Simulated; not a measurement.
# The vacancy V_Cl in SrCl2 (Fm-3m) at charge 0, part 2 of 2

One charge state (0) of a vacancy in SrCl2 (Fm-3m), run in a cell of 48 host atoms with 1 Cl taken out.

Plane-wave PAW DFT, PBE; relaxation and single points of a defect supercell.

So far: Set-up; Relaxing the atoms, PBE.

### 3. Single point

Level of this step: plane-wave PAW DFT, PBE; single point of a neutral defect supercell on the structure relaxed with PBE.

This run also reports how far each state near the gap is spread, and the spin density at the nuclei.

Input file q0_M1.point/input.yaml:

```yaml
crystal:
  checkpoint: "../q0_M1.relax_smeared.run"
  host: checkpoint
basis:
  ecutwfc: 420
  xc_grid: 2
hamiltonian:
  xc: pbe
kpoints:
  mp_grid: { grid: [1, 1, 1] }
magnetization:
  spin_polarized: true
  initial_magnetization: 1
  spin_locking: { lock_magnetization: hard }
scf:
  occupations: { method: fermi_dirac, width: 0.01 }
  max_iter: 80
output:
  forces: true
  eigenvalues: true
  charged_corrections:
    epsilon: 2.88
    static_epsilon: 8.52
    defect_position: [0.5, 0.5, 0.25]
  eigenstates: { localisation: true }
  populations: true
  efg: {}
  band_densities: [{ bands: [v1, v1] }, { bands: [c1, c1] }]
  write_density: true
  write_potential: true
  volumetric_format: npy
  elf: true
checkpoint:
  read: "../q0_M1.relax_smeared.run"
  write: "../q0_M1.point.run"
  compress: false
  write_wavefunctions: false
  write_every: 100000
```

Command:

```sh
> dft run input.yaml --threads 4 --pin off --max-ram 7536MiB --backend cpu --events-out ev --progress --plain --runs-dir out
```

Numbers of over 12 decimals in the logs are rounded to 6 here.

The log of the run:

```text
[...]
crystal.checkpoint: the structure is that of <dir>, a `relax` run, at its step 4: its result, under pbe at a charge of 0 e; 47 atoms read, 0 with a starting moment; crystal.structure_sha256 for this input is
Sr: output.efg is read without spin–orbit coupling, which moves field gradients at and beside such atoms by some per cent and up to a factor of two; PAW files take it under magnetization.noncollinear and magnetization.spin_orbit
[...]
Crystal: 47 atoms, lattice volume = 1394.925 Å³
Basis set: ecut = 420 eV, 27211 PW (Γ), exchange–correlation on 180×180×180 points (8 copies of the dense FFT grid, shifted against one another)
Bands: 236, of which v1, the nominal top of the filled ones, is band 189 counted from 1 (188 counted from 0)
Symmetry: 1 space group operations
[...]
k-points: 1
[...]
Starting moments: Σ|m| = 1 μB on 47 of 47 sites; this step starts from the density that it was given
[...]
SCF iter   1: F=—  HF=-90287.771612 eV  |F-HF|=—  |Δ(HF+E_count)|=         —  Δρ=2.71e-7 (↑2.71e-7 ↓2.33e-7)  dr2=9.14e-9  dr2_m=1.66e-11  M=1.000 μB ∫|m|=1.021 μB  β_m=0.30  ethr=7.65e-12  ⟨swp⟩=6.5  Hψ=1210  notcnv=0
[...]
SCF iter   2: F=-90287.771612 eV  HF=-90287.771612 eV  |F-HF|=7.09e-9  |Δ(HF+E_count)|=   3.96e-9  Δρ=2.20e-7 (↑2.20e-7 ↓1.86e-7)  dr2=6.23e-9  dr2_m=1.15e-11  M=1.000 μB ∫|m|=1.021 μB  ethr=2.42e-12  ⟨swp⟩=7.5  Hψ=2154  notcnv=0
SCF 1 converged in 2 iterations: F = -90287.771612 eV  dr2 = 6.23e-9
[...]
SCF converged after 2 iterations
Magnetization: 1.0000 μB (189.0000 up, 188.0000 down)
Absolute magnetization: 1.0203 μB (∫|ρ↑−ρ↓|, with the PAW one-centre terms)
[...]
Per-site moments (μB) at R_I (Å): [(0.00131192, 1.252769), (0.00132986, 1.252144), (0.00131901, 1.252979), [... 44 left out ...]
Free energy (F): -90287.771612 eV
[...]
Internal energy: -90287.771612 eV  (E = F + TS)
E sigma→0 (E₀):  -90287.771612 eV
Fermi energy:    7.128886 (↑ 7.506011, ↓ 5.063394) eV
[...]
--- Forces (eV/Å), atoms counted from 1 ---
  atom   1  Sr     0.00052975     0.00172386     0.00018655
  atom   2  Sr     0.00020364    -0.00408158    -0.00204274
  [... 4 atoms left out ...]
  atom   7  Sr    -0.00306730     0.00389984     0.00107750
  [... 2 atoms left out ...]
  atom  10  Sr     0.00426908    -0.00453575     0.00068146
  atom  11  Sr    -0.00362559     0.00007581    -0.00086118
  [... 4 atoms left out ...]
  atom  16  Sr    -0.00097932    -0.00349347    -0.00208618
  [... 20 atoms left out ...]
  atom  37  Cl    -0.00283453    -0.00235491    -0.00205208
  atom  38  Cl    -0.00053621     0.00054972    -0.00059886
  [... 2 atoms left out ...]
  atom  41  Cl     0.00428745    -0.00020555     0.00292535
  [... 1 atom left out ...]
  atom  43  Cl     0.00016028    -0.00254503    -0.00141111
  [... 2 atoms left out ...]
  atom  46  Cl    -0.00062218     0.00217676     0.00335529
  atom  47  Cl    -0.00064444    -0.00182343    -0.00588316
  max |Σ_I F_I| component: 2.36e-6 eV/Å
--- PAW observables at the nuclei: V_zz in 10²¹ V/m², potentials from the cell's mean, atoms counted from 1 ---
  [... 12 lines on atoms farther from the defect left out ...]
  atom   7  Sr V_zz =    +2.159088   η = 0.0145   by run symmetry: allowed
            electrostatic potential = -5504.770146 V   contact ρ = 401063.330103 e/Å³   contact ρ_s (e/Å³): all electrons +1.292204, valence +1.286105
  [... 4 lines on atoms farther from the defect left out ...]
  atom  10  Sr V_zz =    +2.148863   η = 0.0121   by run symmetry: allowed
[...]
atom  11  Sr V_zz =    +2.153197   η = 0.0142   by run symmetry: allowed
[...]
atom  16  Sr V_zz =    +2.139146   η = 0.0128   by run symmetry: allowed
[...]
atom  37  Cl V_zz =    +1.147219   η = 0.1903   by run symmetry: allowed
[...]
atom  38  Cl V_zz =    +1.159536   η = 0.1552   by run symmetry: allowed
[...]
atom  41  Cl V_zz =    +1.148462   η = 0.1567   by run symmetry: allowed
[...]
atom  43  Cl V_zz =    +1.159743   η = 0.1761   by run symmetry: allowed
[...]
atom  46  Cl V_zz =    +1.155607   η = 0.1827   by run symmetry: allowed
[...]
atom  47  Cl V_zz =    +1.153987   η = 0.1442   by run symmetry: allowed
[...]
--- Band table (eV) ---
[...]
--- Löwdin populations: 47 sites ---
  site symbol       q [e]    m [muB]
     0     Sr      8.3533     0.0033
     1     Sr      8.3533     0.0034
  [... 4 atoms left out ...]
     6     Sr      8.4442     0.1184
  [... 2 atoms left out ...]
     9     Sr      8.4437     0.1178
    10     Sr      8.4462     0.1208
  [... 4 atoms left out ...]
    15     Sr      8.4446     0.1189
  [... 20 atoms left out ...]
    36     Cl      7.7309     0.0089
    37     Cl      7.7308     0.0090
  [... 2 atoms left out ...]
    40     Cl      7.7308     0.0090
  [... 1 atom left out ...]
    42     Cl      7.7308     0.0089
  [... 2 atoms left out ...]
    45     Cl      7.7308     0.0089
    46     Cl      7.7307     0.0090
  spilling = 0.008741 (of n_electrons = 377.000000)
--- Band densities, each state counted as filled ---
  window                                       electrons  max residual (eV)  cut levels
  bands: [v1, v1]                    1.000000 + 1.000000             7.7e-5           0
  bands: [c1, c1]                    1.000000 + 1.000000             2.8e-5           1
```

Run time: 9.9 s. Hardware: 4 threads of Intel Xeon 6975P-C (Granite Rapids), shared host; peak memory 2.3 GiB; 36 s of CPU time.

From eigenstates.tsv, first k-point; energies on the run's zero. The participation number counts the atoms that a state is spread over, of 47; bands count from 0.

| spin | band | energy (eV) | occupation | participation | largest share on | share |
| --- | --- | --- | --- | --- | --- | --- |
| down | 182 | 2.459 | 1.00 | 19.6 | Cl29 | 0.09 |
| down | 183 | 2.459 | 1.00 | 21.6 | Cl18 | 0.07 |
| down | 184 | 2.461 | 1.00 | 16.3 | Cl23 | 0.10 |
| down | 185 | 2.677 | 1.00 | 30.8 | Cl39 | 0.04 |
| down | 186 | 2.677 | 1.00 | 31.0 | Cl44 | 0.04 |
| down | 187 | 2.678 | 1.00 | 30.9 | Cl36 | 0.04 |
| down | 188 | 7.439 | 0.00 | 19.2 | Sr11 | 0.09 |
| down | 189 | 8.229 | 0.00 | 41.9 | Sr11 | 0.04 |
| down | 190 | 8.229 | 0.00 | 42.2 | Sr11 | 0.04 |
| down | 191 | 8.230 | 0.00 | 41.5 | Sr13 | 0.04 |
| down | 192 | 8.363 | 0.00 | 34.7 | Sr11 | 0.06 |
| up | 183 | 2.456 | 1.00 | 21.2 | Cl18 | 0.08 |
| up | 184 | 2.458 | 1.00 | 16.2 | Cl23 | 0.10 |
| up | 185 | 2.675 | 1.00 | 30.7 | Cl39 | 0.04 |
| up | 186 | 2.675 | 1.00 | 30.9 | Cl44 | 0.04 |
| up | 187 | 2.675 | 1.00 | 30.9 | Cl36 | 0.04 |
| up | 188 | 6.819 | 1.00 | 11.2 | Sr11 | 0.13 |
| up | 189 | 8.195 | 0.00 | 44.9 | Sr11 | 0.04 |
| up | 190 | 8.218 | 0.00 | 41.5 | Sr11 | 0.04 |
| up | 191 | 8.219 | 0.00 | 41.7 | Sr11 | 0.04 |
| up | 192 | 8.220 | 0.00 | 40.9 | Sr7 | 0.04 |
| up | 193 | 8.808 | 0.00 | 25.2 | Sr11 | 0.08 |

Under PBE at the zone centre alone, the highest filled state is spin up, spread over 11 of 47 atoms, and the lowest empty one, 0.62 eV above it, is spin down, spread over 19 of 47 atoms.

Löwdin populations of the atoms near the centre, and their excess over far atoms of the same element, which can also hold differences between inequivalent host sites (the log counts sites from 0):

| atom | distance from the centre (Å) | electrons | excess |
| --- | --- | --- | --- |
| Sr11 | 3.06 | 8.446 | 0.093 |
| Sr16 | 3.06 | 8.445 | 0.091 |
| Sr10 | 3.06 | 8.444 | 0.090 |
| Sr7 | 3.07 | 8.444 | 0.091 |
| Cl46 | 3.43 | 7.731 | 0.000 |
| Cl37 | 3.44 | 7.731 | 0.000 |
| Cl41 | 3.44 | 7.731 | 0.000 |
| Cl43 | 3.44 | 7.731 | 0.000 |

The atoms' spheres hold 0.20 of the 1 μB, none over 0.03 μB.

Isotropic hyperfine couplings from the contact spin densities (Fermi contact term with core polarisation, no dipolar part), the largest:

| atom | isotope | distance from the centre (Å) | contact spin density (e/Å³) | A (MHz) |
| --- | --- | --- | --- | --- |
| Sr11 | 87Sr | 3.06 | 1.33 | -38.4 |
| Sr16 | 87Sr | 3.06 | 1.30 | -37.5 |
| Sr7 | 87Sr | 3.07 | 1.29 | -37.2 |
| Sr10 | 87Sr | 3.06 | 1.28 | -36.9 |
| Cl38 | 35Cl | 3.45 | 0.508 | 33.0 |
| Cl47 | 35Cl | 3.45 | 0.508 | 33.0 |
| Cl41 | 35Cl | 3.44 | 0.507 | 33.0 |
| Cl46 | 35Cl | 3.43 | 0.506 | 32.9 |
| Cl43 | 35Cl | 3.44 | 0.505 | 32.8 |
| Cl37 | 35Cl | 3.44 | 0.504 | 32.8 |

Spin density in the ac plane at fractional y = 0.500, through the centre, with atoms of Sr and Cl within 0.45 Å of it.

Values in units of 1e-2 e/Å³, 13 rows by 16 columns, each cell a mean:
```
0.0 0.1 0.2 0.2 0.1 0.0 0.0 0.4 0.6 0.1 0.0 0.0 0.0 0.0 0.0 0.0
0.0 0.1 0.1 0.1 0.0 0.0 0.1 0.3 0.2 0.0 0.0 0.0 0.0 0.0 0.0 0.0
0.0 0.0 0.0 0.0 0.0 0.0 0.0 0.0 0.1 0.0 0.0 0.0 0.0 0.0 0.0 0.0
0.0 0.0 0.0 0.0 0.0 0.0 0.0 0.0 0.0 0.0 0.0 0.0 0.0 0.0 0.0 0.0
0.0 0.0 0.0 0.0 0.0 0.0 0.0 0.0 0.0 0.0 0.0 0.0 0.1 0.1 0.1 0.0
0.0 0.0 0.0 0.0 0.0 0.0 0.0 0.0 0.1 0.0 0.0 0.0 0.2 0.2 0.1 0.0
0.0 0.0 0.0 0.0 0.0 0.0 0.0 0.1 0.2 0.1 0.0 0.5 0.1 0.1 0.1 0.0
0.0 0.0 0.0 0.0 0.0 0.0 0.2 0.5 0.8 0.7 0.2 0.2 0.1 0.0 0.0 0.0
0.0 0.0 0.1 0.1 0.1 0.2 1.1 1.9 2.3 2.0 0.9 0.2 0.1 0.0 0.0 0.0
0.1 0.0 0.5 0.6 0.3 1.2 2.4 3.1 3.2 2.3 1.1 0.3 0.1 0.1 0.0 0.0
0.0 0.1 0.2 0.2 0.2 1.1 2.2 2.9 2.8 1.6 0.5 0.1 0.1 0.0 0.0 0.0
0.0 0.0 0.0 0.0 0.1 0.3 1.0 1.8 1.6 0.5 0.1 0.0 0.0 0.0 0.0 0.0
0.0 0.0 0.0 0.1 0.6 0.2 0.1 0.4 0.3 0.1 0.0 0.0 0.0 0.0 0.0 0.0
```
Columns run along a (12.2 Å), rows up along c (12.2 Å). Atoms in or near the plane, at fractional coordinates: Sr at (0.00, 0.50), Sr at (0.25, 0.25), Sr at (0.50, 0.00), Sr at (0.75, 0.75), Cl at (0.00, 0.75), Cl at (0.25, 0.50), Cl at (0.75, 0.00), Cl at (0.00, 0.25), Cl at (0.25, 0.01), Cl at (0.50, 0.75), Cl at (0.74, 0.49).

ELF in the ac plane at fractional y = 0.500, through the centre, with atoms of Sr and Cl within 0.45 Å of it. It is the smooth field of the valence electrons, not physical close to the nuclei.

Ten even steps from '0' (0.00) to '9' (0.99), each cell a mean:
```
0001478867872178558613787678741000
0000268888730168875103688887410000
3321024554200012211100255421000001
7774100110000002567641001244200146
8887410000000258888873037888711588
4787510000001588647872277248713886
6886200000003688668851487478416886
8752000000001578888610378763015788
3100000123210146664100022111001455
3431002577752001110000014676520012
8884037888885200000001478888850158
2684168745886200000014787568841585
5861388767874100000025886578712785
7410378888631000000025788887301688
1110035542100000233213567652000122
7764100134420003677532122100000135
8887303788862037999863100000002688
4787227724872169999985200000025886
6884058647841389999863100000036886
8751047876300368886310000000015788
5310001211222223321000001232101466
1000002467775201355410025777520011
0000047888886215888840278888862000
0000368844885158526841688458862000
```
Columns run along a (12.2 Å), rows up along c (12.2 Å). Atoms in or near the plane, at fractional coordinates: Sr at (0.00, 0.50), Sr at (0.25, 0.25), Sr at (0.50, 0.00), Sr at (0.75, 0.75), Cl at (0.00, 0.75), Cl at (0.25, 0.50), Cl at (0.75, 0.00), Cl at (0.00, 0.25), Cl at (0.25, 0.01), Cl at (0.50, 0.75), Cl at (0.74, 0.49).

Valence density in the ac plane at fractional y = 0.500, through the centre, with atoms of Sr and Cl within 0.45 Å of it. It is the smooth field of the valence electrons, not physical close to the nuclei.

Values in e/Å³, 13 rows by 16 columns, each cell a mean:
```
0.0 0.0 0.3 1.1 1.0 0.3 0.3 1.8 1.5 0.2 0.4 1.3 1.1 0.2 0.0 0.0
0.1 0.1 0.1 0.1 0.1 0.0 0.1 0.2 0.2 0.1 0.1 0.2 0.2 0.1 0.0 0.1
1.2 0.5 0.1 0.0 0.0 0.0 0.1 0.8 1.2 0.5 0.1 1.1 1.8 0.6 0.1 0.8
1.2 0.3 0.0 0.0 0.0 0.0 0.3 1.3 1.2 0.4 0.4 2.1 1.9 0.4 0.4 1.4
0.3 0.1 0.0 0.0 0.1 0.1 0.1 0.4 0.2 0.0 0.1 0.4 0.2 0.1 0.1 0.4
1.3 0.4 0.1 0.5 1.0 0.4 0.1 0.0 0.0 0.0 0.1 0.5 0.9 0.3 0.1 0.6
2.2 0.5 0.4 1.4 1.3 0.4 0.0 0.0 0.0 0.0 0.4 1.3 1.3 0.5 0.3 2.2
0.5 0.1 0.2 0.7 0.5 0.1 0.0 0.0 0.0 0.0 0.3 0.8 0.5 0.1 0.2 0.8
0.7 0.3 0.1 0.3 0.7 0.2 0.0 0.0 0.0 0.0 0.0 0.0 0.0 0.0 0.0 0.3
1.3 0.6 0.3 1.9 2.3 0.6 0.0 0.0 0.0 0.0 0.0 0.0 0.0 0.0 0.3 1.2
0.7 0.1 0.3 1.3 1.0 0.1 0.0 0.0 0.0 0.0 0.0 0.0 0.0 0.0 0.3 1.0
0.0 0.0 0.0 0.2 0.4 0.2 0.1 0.1 0.3 0.1 0.0 0.1 0.3 0.2 0.1 0.1
0.0 0.0 0.2 1.1 1.3 0.7 0.2 1.5 2.1 0.7 0.2 1.1 1.3 0.6 0.0 0.0
```
Columns run along a (12.2 Å), rows up along c (12.2 Å). Atoms in or near the plane, at fractional coordinates: Sr at (0.00, 0.50), Sr at (0.25, 0.25), Sr at (0.50, 0.00), Sr at (0.75, 0.75), Cl at (0.00, 0.75), Cl at (0.25, 0.50), Cl at (0.75, 0.00), Cl at (0.00, 0.25), Cl at (0.25, 0.01), Cl at (0.50, 0.75), Cl at (0.74, 0.49).

From the caveats of place-levels on the PBE run of this state at the zone centre alone, each cut to its opening words:

- charge 0 (1 μB): its only k-point is the zone centre, where a defect's energies can be off by tenths of an eV or more
- charge 0 (1 μB): flagged: stability check not made

### 4. Summary of results

```json
{"charge": "0", "total moment": "1.00 μB, locked in the input", "energy gained in the first finished relaxation of this state as set up": "0.20 eV, from the randomly displaced start", "largest displacement from the ideal sites": "0.08 Å", "atoms nearest to the centre": "Sr 3.06, Sr 3.06, Sr 3.06, Sr 3.07, Cl 3.43, Cl 3.44, Cl 3.44, Cl 3.44, Cl 3.45, Cl 3.45 Å", "highest filled state at the first k-point": "spin up, spread over 11 of 47 atoms", "lowest empty state at the first k-point": "0.62 eV above it, spin down, spread over 19 of 47 atoms", "largest contact hyperfine coupling": "-38 MHz (87Sr, Sr11)"}
```

At charge 0 the cell relaxes by 0.20 eV from its start (a figure that depends in part on that start) in its first finished relaxation; after the last one (PBE) atoms stand up to 0.08 Å from the ideal sites; at the first k-point the highest filled state is spread over 11 of 47 atoms and the lowest empty one lies 0.62 eV above it. place-levels (PBE) holds charge 0 at 1 μB. The energy fell by 0.199 eV from the randomly displaced start; against the sites as typed, Cl37 ends farthest off, by 0.08 Å, once the mean shift is taken out. What this leaves open: sampling at the zone centre alone can move energies of charged and open-shell states by tenths of an eV or more in cells of this size; PBE makes the gap too small and tends to spread out bound carriers.

[Logs are printed without paths, hosts, clocks, repeated set-up lines and the standing remarks that a program may print on its own settings, such as how far it seeks lower states.]

[Hosts, paths, dates, database ids (printed as entryN), source tags and the programs' standing remarks are cut or masked in the printed files.]

[A defect's name tells the site on which it was built; relaxed atoms can leave that site.]

[For some hosts the program warned that the k-mesh of the response run may be too coarse for force constants and the static dielectric constant; such warnings are not shown here.]
